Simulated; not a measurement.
## Zn (P6_3/mmc, 2 atoms in the cell) under uniaxial strain along c

Wanted: the shifts of the zone-centre modes of Zn (P6_3/mmc, 2 atoms in the cell) with strain.

Calculated with an electronic-structure code; DFT LDA, scalar-relativistic, plane waves, PAW; PAW set soft_1.

The database entry behind the starting cell differs from later determinations by our own check (about 0.3 % long), so it need not match the best structure at ambient conditions.

## (1) The structure

Symmetry: P6_3/mmc, No. 194, hexagonal system. The conventional cell has a = 2.670 Å, b = 2.670 Å, c = 4.966 Å, α = 90.00°, β = 90.00°, γ = 120.00°. Nearest to Zn lie 12 Zn at 2.67 to 2.92 Å.

Coordinates:

```cif
data_structure
_symmetry_space_group_name_H-M 'P 1'
_symmetry_Int_Tables_number 1
_cell_length_a 2.6700
_cell_length_b 2.6700
_cell_length_c 4.9660
_cell_angle_alpha 90.000
_cell_angle_beta 90.000
_cell_angle_gamma 120.000
_cell_volume 30.66
loop_
_atom_site_label
_atom_site_type_symbol
_atom_site_fract_x
_atom_site_fract_y
_atom_site_fract_z
_atom_site_occupancy
Zn1 Zn 0.33333 0.66667 0.25000 1
Zn2 Zn 0.66667 0.33333 0.75000 1
```

## (2) A rough relaxation first

The start is far from rest, so a relaxation with loose tolerances brings it close first.

Input file input.yaml:

```yaml
crystal:
  lattice:
    - [2.67, 0.0, 0.0]
    - [-1.335, 2.3122878281, 0.0]
    - [0.0, 0.0, 4.966]
  atoms:
    - { symbol: Zn, position: [0.33333333, 0.66666667, 0.25] }
    - { symbol: Zn, position: [0.66666667, 0.33333333, 0.75] }
kpoints:
  mp_grid: { grid: [9, 9, 4] }
hamiltonian:
  xc: lda
  pseudopotentials: { kind: paw, paw: { folder: soft_1 }, xc_functional: pbe }
scf:
  occupations: { method: gaussian, width: 0.1 }
output:
  forces: true
  stress: true
  eigenvalues: true
relax:
  adjacent_minimum: "off"
  f_tol: 0.05
  max_steps: 80
  cell: { stress_tol: 0.5 }
```

Command:

```
$ dft run input.yaml --threads 4 --pin off --max-ram 10240MiB --backend cpu --events-out ev --progress --plain --runs-dir out
```

Numbers of over 12 decimals in the logs are rounded to 6 here.

What it wrote:

```text
The last accepted step is kept in <dir> (removed where the run ends without a failure and the disk answers)
Engine: dft, aarch64-unknown-linux-gnu
Pseudopotentials: kind: paw
Pseudopotential: Zn, paw, valence charge 12, recommended cutoff 420 eV (normal), soft_1/Zn.paw
Functional definition: SPW92
  exchange = slater_x
  correlation = pw_c
Crystal: 2 atoms, lattice volume = 30.659 Å³
[...]
--- Relaxed structure (4 steps of the walk, 3 accepted, 1 SCFs on fresh bases) ---
  F+E_penalty+E_count = -6492.49736512 eV   max|allowed force component| = 2.776e-16 eV/Å   (the final SCF, on the basis selected at the relaxed cell)
  cell:  # Å, volume = 26.9612 Å³
    - [2.596892, 0, 0]
    - [-1.298446, 2.248974, 0]
    - [0, 0, 4.616377]
  atoms:
    - { symbol: Zn, position: [0.333333, 0.666667, 0.250000] }
    - { symbol: Zn, position: [0.666667, 0.333333, 0.750000] }
[key lines of the parts left out:]
SCF converged after 6 iterations
Free energy (F): -6492.497365 eV
Fermi energy:    12.590174 eV
P = ⅓ Tr σ = -0.3264 GPa (-3.264 kbar)
```

Elapsed: 1.7 s, on 4 threads of Arm Neoverse V2, shared host; peak memory 0.29 GiB.

Relaxation path:

| step | energy less that of the first step (eV) | largest force component (eV/Å) | pressure (GPa) | volume (Å³) |
| --- | --- | --- | --- | --- |
| 1 | 0.0000 | 0.0000 | -8.97 | 30.66 |
| 2 | -0.1227 | 0.0000 | -2.78 | 27.71 |
| 3 | -0.1211 | 0.0000 | 3.89 | 25.93 |
| 4 | -0.1347 | 0.0000 | -0.33 | 26.96 |
| 5* | -0.1335 | 0.0000 | -0.33 | 26.96 |

Relaxation steps marked * repeat the geometry before them on a plane-wave basis chosen anew for their cell, so energy and pressure can jump there. Relaxation step 3 was tried and not accepted.

Forces are held to the 24 operations that the run works with; a distortion that breaks them can't arise in this run.

| conventional cell, symmetrised | before | after | change |
| --- | --- | --- | --- |
| a (Å) | 2.670 | 2.597 | -2.7 % |
| b (Å) | 2.670 | 2.597 | -2.7 % |
| c (Å) | 4.966 | 4.616 | -7.0 % |
| volume (Å³/atom) | 15.33 | 13.48 | -12.1 % |

The relaxed structure:

```xyz
2
Lattice="2.5969 0.0000 0.0000 -1.2984 2.2490 0.0000 0.0000 0.0000 4.6164" Properties=species:S:1:pos:R:3 pbc="T T T"
Zn    0.0000    1.4993    1.1541
Zn    1.2984    0.7497    3.4623
```

Numbers from this step:

```yaml
pressure: -0.3264 GPa
volume_per_atom: 13.48 Å³
gap_on_the_k_mesh: 0 eV
```

In this step the volume went from 15.33 to 13.48 Å³/atom.

## (3) Bringing the structure to rest

Harmonic phonons are second derivatives at a point where the forces vanish, and they are wanted at zero stress, so atoms and cell are relaxed first.

input.yaml, the sections that differ from step 2:

```yaml
crystal:
  lattice:
    - [2.596891558, 0.0, 0.0]
    - [-1.298445779, 2.2489740601, 0.0]
    - [0.0, 0.0, 4.616376876]
  atoms:
    - { symbol: Zn, position: [0.3333333333, 0.6666666667, 0.25] }
    - { symbol: Zn, position: [0.6666666667, 0.3333333333, 0.75] }
kpoints:
  mp_grid: { grid: [18, 18, 10] }
output:
  forces: true
  stress: true
  eigenvalues: true
  write_density: true
  write_potential: true
  elf: true
  volumetric_format: npy
relax:
  adjacent_minimum: "off"
  f_tol: 0.005
  max_steps: 80
  cell: { stress_tol: 0.05 }
# hamiltonian, scf: as in step 2
```

What it wrote:

```text
[...]
Crystal: 2 atoms, lattice volume = 26.961 Å³
Basis set: ecut = 420 eV, 537 PW (Γ)
Bands: 16, of which v1, the nominal top of the filled ones, is band 12 counted from 1 (11 counted from 0)
Symmetry: 24 space group operations
[...]
k-points: 222 of 3240
[...]
SCF iter   1: F=—  HF=-6492.847494 eV  |F-HF|=—  |Δ(HF+E_count)|=         —  Δρ=7.36e-2  dr2=1.06e0  ethr=3.10e-3  ⟨swp⟩=5.9  Hψ=21332  notcnv=0
[...]
SCF iter   7: F=-6492.517365 eV  HF=-6492.517365 eV  |F-HF|=3.96e-10  |Δ(HF+E_count)|=   1.17e-7  Δρ=2.57e-6  dr2=8.17e-10  ethr=4.17e-10  ⟨swp⟩=10.2  Hψ=27584  notcnv=0
SCF 1 converged in 7 iterations: F = -6492.517365 eV  dr2 = 8.17e-10
[...]
relax step   1: F+E_penalty+E_count = -6492.51736492 eV  Δ(F+E_penalty+E_count) = +0.000e0 eV  max|allowed force component| = 2.961e-16 eV/Å  Δτ_max = 0.0000 Å  P = -0.274 GPa  Ω = 26.961 Å³  (7 SCF iters, dr2 threshold 1.00e-7 eV, accepted)
Crystal: 2 atoms, lattice volume = 26.942 Å³
[...]
SCF iter   4: F=-6492.517904 eV  HF=-6492.517904 eV  |F-HF|=7.28e-11  |Δ(HF+E_count)|=   2.77e-7  Δρ=7.73e-6  dr2=6.11e-9  ethr=8.33e-10  ⟨swp⟩=7.1  Hψ=24742  notcnv=0
SCF 2 converged in 4 iterations: F = -6492.517904 eV  dr2 = 6.11e-9
relax step   2: F+E_penalty+E_count = -6492.51790405 eV  Δ(F+E_penalty+E_count) = -5.391e-4 eV  max|allowed force component| = 1.850e-16 eV/Å  Δτ_max = 0.0000 Å  P = -0.113 GPa  Ω = 26.942 Å³  energy of the carried Pulay correction = +1.335e-5 eV  (4 SCF iters, dr2 threshold 2.00e-7 eV, accepted)
Crystal: 2 atoms, lattice volume = 26.959 Å³
[...]
SCF iter   4: F=-6492.518753 eV  HF=-6492.518753 eV  |F-HF|=7.14e-9  |Δ(HF+E_count)|=   1.03e-7  Δρ=1.15e-5  dr2=1.43e-8  ethr=8.33e-10  ⟨swp⟩=9.3  Hψ=28869  notcnv=0
SCF 3 converged in 4 iterations: F = -6492.518753 eV  dr2 = 1.43e-8
relax step   3: F+E_penalty+E_count = -6492.51875291 eV  Δ(F+E_penalty+E_count) = -8.489e-4 eV  max|allowed force component| = 9.252e-18 eV/Å  Δτ_max = 0.0000 Å  P = -0.063 GPa  Ω = 26.959 Å³  energy of the carried Pulay correction = +1.486e-5 eV  (4 SCF iters, dr2 threshold 2.00e-7 eV, accepted)
[...]
relax step   4: F+E_penalty+E_count = -6492.52366070 eV  Δ(F+E_penalty+E_count) = -4.908e-3 eV  max|allowed force component| = 3.053e-16 eV/Å  Δτ_max = 0.0000 Å  P = +0.212 GPa  Ω = 26.993 Å³  energy of the carried Pulay correction = +3.169e-5 eV  (4 SCF iters, dr2 threshold 2.00e-7 eV, accepted)
[...]
relax step   5: F+E_penalty+E_count = -6492.53147456 eV  Δ(F+E_penalty+E_count) = -7.814e-3 eV  max|allowed force component| = 6.476e-17 eV/Å  Δτ_max = 0.0000 Å  P = +1.245 GPa  Ω = 27.078 Å³  energy of the carried Pulay correction = +8.185e-5 eV  (5 SCF iters, dr2 threshold 2.00e-7 eV, accepted)
[...]
relax step   6: F+E_penalty+E_count = -6492.53145963 eV  Δ(F+E_penalty+E_count) = +1.493e-5 eV  max|allowed force component| = 9.252e-17 eV/Å  Δτ_max = 0.0000 Å  P = -1.193 GPa  Ω = 27.663 Å³  energy of the carried Pulay correction = -1.504e-4 eV  (5 SCF iters, dr2 threshold 2.00e-7 eV, accepted)
[...]
relax step   7: F+E_penalty+E_count = -6492.53278438 eV  Δ(F+E_penalty+E_count) = -1.325e-3 eV  max|allowed force component| = 1.110e-16 eV/Å  Δτ_max = 0.0000 Å  P = -0.008 GPa  Ω = 27.326 Å³  energy of the carried Pulay correction = -2.655e-5 eV  (5 SCF iters, dr2 threshold 2.00e-7 eV, accepted)
[...]
relax step   8: F+E_penalty+E_count = -6492.53279310 eV  Δ(F+E_penalty+E_count) = -8.724e-6 eV  max|allowed force component| = 4.626e-17 eV/Å  Δτ_max = 0.0000 Å  P = +0.004 GPa  Ω = 27.336 Å³  energy of the carried Pulay correction = -2.776e-5 eV  (4 SCF iters, dr2 threshold 1.91e-8 eV, accepted)
[...]
SCF iter   5: F=-6492.532770 eV  HF=-6492.532770 eV  |F-HF|=5.46e-12  |Δ(HF+E_count)|=  7.28e-11  Δρ=4.98e-7  dr2=1.40e-11  ethr=1.00e-12  ⟨swp⟩=6.5  Hψ=18735  notcnv=0
SCF 9 converged in 5 iterations: F = -6492.532770 eV  dr2 = 1.40e-11
relax step   9: F+E_penalty+E_count = -6492.53276993 eV  Δ(F+E_penalty+E_count) = +2.317e-5 eV  max|allowed force component| = 3.701e-17 eV/Å  Δτ_max = 0.0000 Å  P = +0.012 GPa  Ω = 27.336 Å³  stress off target by 2.23e-2 GPa  SCF on the basis re-selected at this cell (its energy is not comparable with the rows above)  (5 SCF iters)
[...]
SCF converged after 5 iterations
Free energy (F): -6492.532770 eV
[...]
Internal energy: -6492.531672 eV  (E = F + TS)
E sigma→0 (E₀):  -6492.532221 eV
Entropy (-TS):   -0.001098 eV (-0.549 meV/atom)
Fermi energy:    12.242334 eV
[...]
--- Stress (GPa, compression-positive) ---
        0.022285       0.000000       0.000000
        0.000000       0.022285      -0.000000
        0.000000      -0.000000      -0.009514
  P = ⅓ Tr σ = 0.0117 GPa (0.117 kbar)
--- Band table (eV; the first three rows and the last of 222) ---
  k-point 0: bands = [... 8 lower, 4.7361, 4.9634, 4.9634, 7.9892, 8.9824, 25.8204, 29.8160, 31.4303]
  k-point 1: bands = [... 8 lower, 4.7435, 4.9593, 4.9593, 7.1428, 9.9698, 24.7216, 30.9544, 31.4942]
  k-point 2: bands = [... 8 lower, 4.7643, 4.9471, 4.9471, 6.0937, 11.4493, 22.7502, 31.6828, 31.6828]
  k-point 221: bands = [... 8 lower, 4.9389, 4.9389, 13.3250, 13.3250, 14.2192, 14.2192, 14.9235, 14.9235]
--- Relaxed structure (8 steps of the walk, 8 accepted, 1 SCFs on fresh bases) ---
[...]
cell:  # Å, volume = 27.3364 Å³
    - [2.550797, 0, 0]
    - [-1.275399, 2.209055, 1.3791185841133416e-18]
    - [0, 2.830860192614977e-18, 4.851305]
  atoms:
    - { symbol: Zn, position: [0.333333, 0.666667, 0.25] }
    - { symbol: Zn, position: [0.666667, 0.333333, 0.750000] }
```

Elapsed: 11 s, on 4 threads; peak memory 0.39 GiB.

Relaxation path:

| step | energy less that of the first step (eV) | largest force component (eV/Å) | pressure (GPa) | volume (Å³) |
| --- | --- | --- | --- | --- |
| 1 | 0.0000 | 0.0000 | -0.27 | 26.96 |
| 2 | -0.0005 | 0.0000 | -0.11 | 26.94 |
| 3 | -0.0014 | 0.0000 | -0.06 | 26.96 |
| 4 | -0.0063 | 0.0000 | 0.21 | 26.99 |
| 5 | -0.0141 | 0.0000 | 1.25 | 27.08 |
| 6 | -0.0141 | 0.0000 | -1.19 | 27.66 |
| 7 | -0.0154 | 0.0000 | -0.01 | 27.33 |
| 8 | -0.0154 | 0.0000 | 0.00 | 27.34 |
| 9* | -0.0154 | 0.0000 | 0.01 | 27.34 |

Relaxation steps marked * repeat the geometry before them on a plane-wave basis chosen anew for their cell, so energy and pressure can jump there.

The run keeps the 24 symmetry operations that it works with, so distortions that break them were not tested.

| conventional cell, symmetrised | before | after | change |
| --- | --- | --- | --- |
| a (Å) | 2.597 | 2.551 | -1.8 % |
| b (Å) | 2.597 | 2.551 | -1.8 % |
| c (Å) | 4.616 | 4.851 | +5.1 % |
| volume (Å³/atom) | 13.48 | 13.67 | +1.4 % |

Final coordinates:

```cif
data_structure
_symmetry_space_group_name_H-M 'P 1'
_symmetry_Int_Tables_number 1
_cell_length_a 2.5508
_cell_length_b 2.5508
_cell_length_c 4.8513
_cell_angle_alpha 90.000
_cell_angle_beta 90.000
_cell_angle_gamma 120.000
_cell_volume 27.34
loop_
_atom_site_label
_atom_site_type_symbol
_atom_site_fract_x
_atom_site_fract_y
_atom_site_fract_z
_atom_site_occupancy
Zn1 Zn 0.33333 0.66667 0.25000 1
Zn2 Zn 0.66667 0.33333 0.75000 1
```

Numbers from this step:

* pressure: 0.01169 GPa
* volume per atom: 13.67 Å³

ELF in the ac plane at fractional y = 0.333, with atoms of Zn within 0.2 Å of it. It is the smooth field of the valence electrons, not physical close to the nuclei.

Ten even steps from '_' (0.00) to '@' (0.45):
```
++++++++++================
==++****++====--------====
==++##**====--::....::--==
==++##**==--::________..--
==++##**==--..__________::
==++##**==::____________::
==++##**==::____________::
==++##**==--..________..::
==++##**====--..____..::--
==++****++====----::----==
++++**++++================
++++++++++++==============
++======++++++++++++++++++
++========++************++
==========++**##%%%%##**++
==========++**##@@@@%%**++
==------====++##@@@@%%**==
==--------==++##@@@@%%**==
==--::----==++##@@@@%%**==
==--------==++##@@@@%%**==
====----====**##@@@@%%**++
==========++**##%%%%%%**++
==========++**########**++
++========++++**********++
++++==++++++++==========++
```
Columns run along a (2.6 Å), rows up along c (4.9 Å). Atoms in or near the plane, at fractional coordinates: Zn at (0.67, 0.75).

Electrostatic potential energy in the ac plane at fractional y = 0.333, with atoms of Zn within 0.2 Å of it. With pseudopotentials it is smooth inside the atoms' cores, unlike the true potential.

Ten even steps from '0' (-55 eV) to '9' (13 eV):
```
9999999999999
9999998766789
9999986543467
8999964211236
7999853000024
7999752000014
7999852000014
8999863100135
8999975322347
9999997655578
9999999888899
9999999999999
9999999999999
9999999999999
9999999999999
8878899999999
8666789999999
7655689999998
7555679999998
7656789999998
8777889999999
9888999999999
9999999999999
9999999999999
9999999999999
```
Columns run along a (2.6 Å; values clipped at the 3rd and 97th percentile), rows up along c (4.9 Å). Atoms in or near the plane, at fractional coordinates: Zn at (0.67, 0.75).

Valence density in the ac plane at fractional y = 0.333, with atoms of Zn within 0.2 Å of it. It is the smooth field of the valence electrons, not physical close to the nuclei.

Values in e/Å³, 24 rows by 13 columns, each cell a mean:
```
 0  0  0  0  0  0  0  0  0  0  0  0  0
 0  0  0  0  0  0  0  1  1  1  1  0  0
 0  0  0  0  0  0  1  1  2  2  1  1  0
 0  0  0  0  0  1  1  4  8  8  5  2  1
 1  0  0  0  0  1  3  9 22 25 13  4  1
 1  0  0  0  1  1  3 14 33 37 19  5  1
 1  0  0  0  0  1  3 10 23 26 14  4  1
 0  0  0  0  0  1  1  4  8  9  5  2  1
 0  0  0  0  0  0  1  1  2  2  2  1  0
 0  0  0  0  0  0  0  1  1  1  1  0  0
 0  0  0  0  0  0  0  0  0  0  0  0  0
 0  0  0  0  0  0  0  0  0  0  0  0  0
 0  0  0  0  0  0  0  0  0  0  0  0  0
 0  0  0  0  0  0  0  0  0  0  0  0  0
 0  0  0  0  0  0  0  0  0  0  0  0  0
 0  1  1  1  0  0  0  0  0  0  0  0  0
 1  1  1  1  1  0  0  0  0  0  0  0  0
 1  1  1  1  1  1  0  0  0  0  0  0  0
 1  1  1  1  1  0  0  0  0  0  0  0  0
 0  1  1  1  0  0  0  0  0  0  0  0  0
 0  0  0  0  0  0  0  0  0  0  0  0  0
 0  0  0  0  0  0  0  0  0  0  0  0  0
 0  0  0  0  0  0  0  0  0  0  0  0  0
 0  0  0  0  0  0  0  0  0  0  0  0  0
```
Columns run along a (2.6 Å), rows up along c (4.9 Å). Atoms in or near the plane, at fractional coordinates: Zn at (0.67, 0.75).

In this step the volume went from 13.48 to 13.67 Å³/atom.

## (4) Tight relaxation

Phonons need small forces and stress, so the relaxation is finished with tight tolerances on 18×18×10 k points.

input.yaml, the sections that differ from step 3:

```yaml
crystal:
  lattice:
    - [2.5507972409, 0.0, 0.0]
    - [-1.2753986205, 2.2090552106, 0.0]
    - [0.0, 0.0, 4.8513053932]
  atoms:
    - { symbol: Zn, position: [0.3333333333, 0.6666666667, 0.25] }
    - { symbol: Zn, position: [0.6666666667, 0.3333333333, 0.75] }
scf:
  occupations: { method: methfessel_paxton, width: 0.2 }
output:
  forces: true
  stress: true
  eigenvalues: true
relax:
  adjacent_minimum: "off"
  f_tol: 0.001
  max_steps: 60
  cell: { stress_tol: 0.01 }
# kpoints, hamiltonian: as in step 3
```

What it wrote:

```text
[...]
Crystal: 2 atoms, lattice volume = 27.336 Å³
Basis set: ecut = 420 eV, 527 PW (Γ)
Bands: 16, of which v1, the nominal top of the filled ones, is band 12 counted from 1 (11 counted from 0)
Symmetry: 24 space group operations
[...]
k-points: 222 of 3240
[...]
k-point 221: bands = [... 8 lower, 4.9333, 4.9333, 13.3245, 13.3245, 14.2162, 14.2162, 14.9224, 14.9224]
--- Relaxed structure (3 steps of the walk, 3 accepted, 1 SCFs on fresh bases) ---
[...]
cell:  # Å, volume = 27.3452 Å³
    - [2.550326, 2.8862152252639463e-11, 0.0]
    - [-1.275163, 2.208647, 0.0]
    - [0.0, 0.0, 4.854661]
  atoms:
    - { symbol: Zn, position: [0.333333, 0.666667, 0.25] }
    - { symbol: Zn, position: [0.666667, 0.333333, 0.750000] }
[key lines of the parts left out:]
SCF converged after 5 iterations
Free energy (F): -6492.532180 eV
Fermi energy:    12.238050 eV
P = ⅓ Tr σ = 0.0067 GPa (0.067 kbar)
```

Elapsed: 4.7 s, on 4 threads; peak memory 0.38 GiB; 18 s of CPU time.

Little changed from the start: no atom moved by 0.005 Å and no cell edge by 0.1 %.

Numbers from this step:

```yaml
pressure: 0.006686 GPa
```

The forces vanish by symmetry and the pressure is 0.007 GPa, within the tolerances set. The cell now holds 13.67 Å³/atom.

[end of part 1 of 2]

[Logs are printed without paths, hosts, clocks, repeated set-up lines and the standing remarks that a program may print on its own settings, such as how far it seeks lower states.]

[Hosts, paths, dates, database ids (printed as entryN), source tags and the programs' standing remarks are cut or masked in the printed files.]
